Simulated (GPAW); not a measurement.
Computed results, one entry a study.

```cif
data_batio3
_symmetry_space_group_name_H-M 'Pm-3m'
_symmetry_Int_Tables_number 221
_cell_length_a 4.0060
_cell_length_b 4.0060
_cell_length_c 4.0060
_cell_angle_alpha 90.000
_cell_angle_beta 90.000
_cell_angle_gamma 90.000
_cell_volume 64.29
loop_
_atom_site_label
_atom_site_type_symbol
_atom_site_symmetry_multiplicity
_atom_site_Wyckoff_symbol
_atom_site_fract_x
_atom_site_fract_y
_atom_site_fract_z
_atom_site_occupancy
Ba1 Ba 1 b 0.50000 0.50000 0.50000 1
Ti1 Ti 1 a 0.00000 0.00000 0.00000 1
O1 O 3 d 0.50000 0.00000 0.00000 1
_calc_subject 'BaTiO3 (Pm-3m): one start, several treatments of the self-energy'
_calc_method 'DFT, PBE, plane waves, PAW (and 3 further levels or steps)'
_calc_program 'GPAW 26.7.0'
_calc_settings_of_one_run 'cutoff 600 eV, GPAW PAW setups 1.2.1 data release, 4×4×4 k-mesh, nbands 965'
_calc_cost '5 runs, 14 min in all on 4 MPI ranks of AMD EPYC 9R45, shared host (the runs of this entry)'
_calc_notes 'The cell and positions come from the Crystallography Open Database and are kept as given unless a step says otherwise. Limits: no spin-orbit coupling. Bands and cutoff are finite, so the gap is not at the basis limit. The miss can reach some tenths of an eV and take either sign; the mesh is an error of its own. The 4×4×4 mesh is coarse for this cell, which bears on the long-range parts of exchange and screening.'
_calc_g0w0_godby_needs_plasmon_pole '3.580 eV'
_calc_one_shot_hse06 '4.135 eV'
_calc_one_shot_pbe0 '4.867 eV'
_calc_g0w0_full_frequency_hilbert_transform '3.595 eV'
_calc_known_limits 'not at the basis limit; no spin-orbit coupling; coarse k mesh'
```

[Paths, hosts, dates, memory and timing lines, banners, echoed tables and standing remarks are left out of the program output.]

[Logs are printed without paths, hosts, clocks, repeated set-up lines and the standing remarks that a program may print on its own settings, such as how far it seeks lower states.]

[Runs of the session that timed out or met a known fault of the program may be left out.]

[Hosts, paths, dates, database ids (printed as entryN), source tags and the programs' standing remarks are cut or masked in the printed files.]
